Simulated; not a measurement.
Records of electronic-structure calculations.

**Zinc-blende MnS, size series (64 atoms): a short ab initio trajectory**

The cell holds 64 atoms: 32 Mn and 32 S. Cell: a = 11.200 Å, b = 11.200 Å, c = 11.200 Å, α = 90.0°, β = 90.0°, γ = 90.0°. It derives from MnS (zinc-blende), repeated 2×2×2. zinc-blende MnS (a = 5.6 A), 2 x 2 x 2 conventional cells; every coordinate displaced by a Gaussian of 0.05 A.

- method: Kohn-Sham DFT, PBE, PAW (set soft_2), plane waves
- program: unnamed code
- settings of one run: cutoff 420 eV, 1×1×1 k-mesh, Gaussian occupations, smearing width 0.05 eV, collinear spin, starting moments on Mn, summing to 144 μB
- cost: 2 runs, 23 min in all on 8 threads of Arm Neoverse V2, shared host (the runs of this entry)
- notes: The run is spin-polarised, with a total moment of 154.00 μB a cell (absolute 154.00). One k-point samples the zone, so gaps and level spacings can miss the band edges. The program’s warnings: stability check not made. The run spans 0.17 ps, too short for its means to be equilibrium values. The pressure of a single frame lacks the kinetic term, about 0.13 GPa here. Without a Hubbard term or exact exchange, open shells on Mn are likely too delocalised. Sampling is at Γ alone, for a cell whose shortest periodic width is 11 Å, which is coarse for a cell with partly filled levels.
- mean temperature, second half: 205.6 K
- temperature swing, second half: 10.09 K
- slope of the conserved energy against time, by least squares: 0.0346 meV/atom/ps
- free energy per atom: -2400.8951 eV/atom
- density: 3.29 g/cm³
- pressure: 0.2211 GPa
- r.m.s. force component: 0.3758 eV/Å
- wall time of the 2 DFT runs: 23 min

Over the second half of 170 fs the temperature averages 206 K with swings of 10 K r.m.s. The conserved energy stays within 0.013 meV/atom, peak to peak. The mean temperature of 206 K lies well off the 300 K of the input: without a thermostat, part of the starting kinetic energy flows into potential energy (about half from a start near a minimum).

[Hosts, paths, dates, database ids (printed as entryN), source tags and the programs' standing remarks are cut or masked in the printed files.]
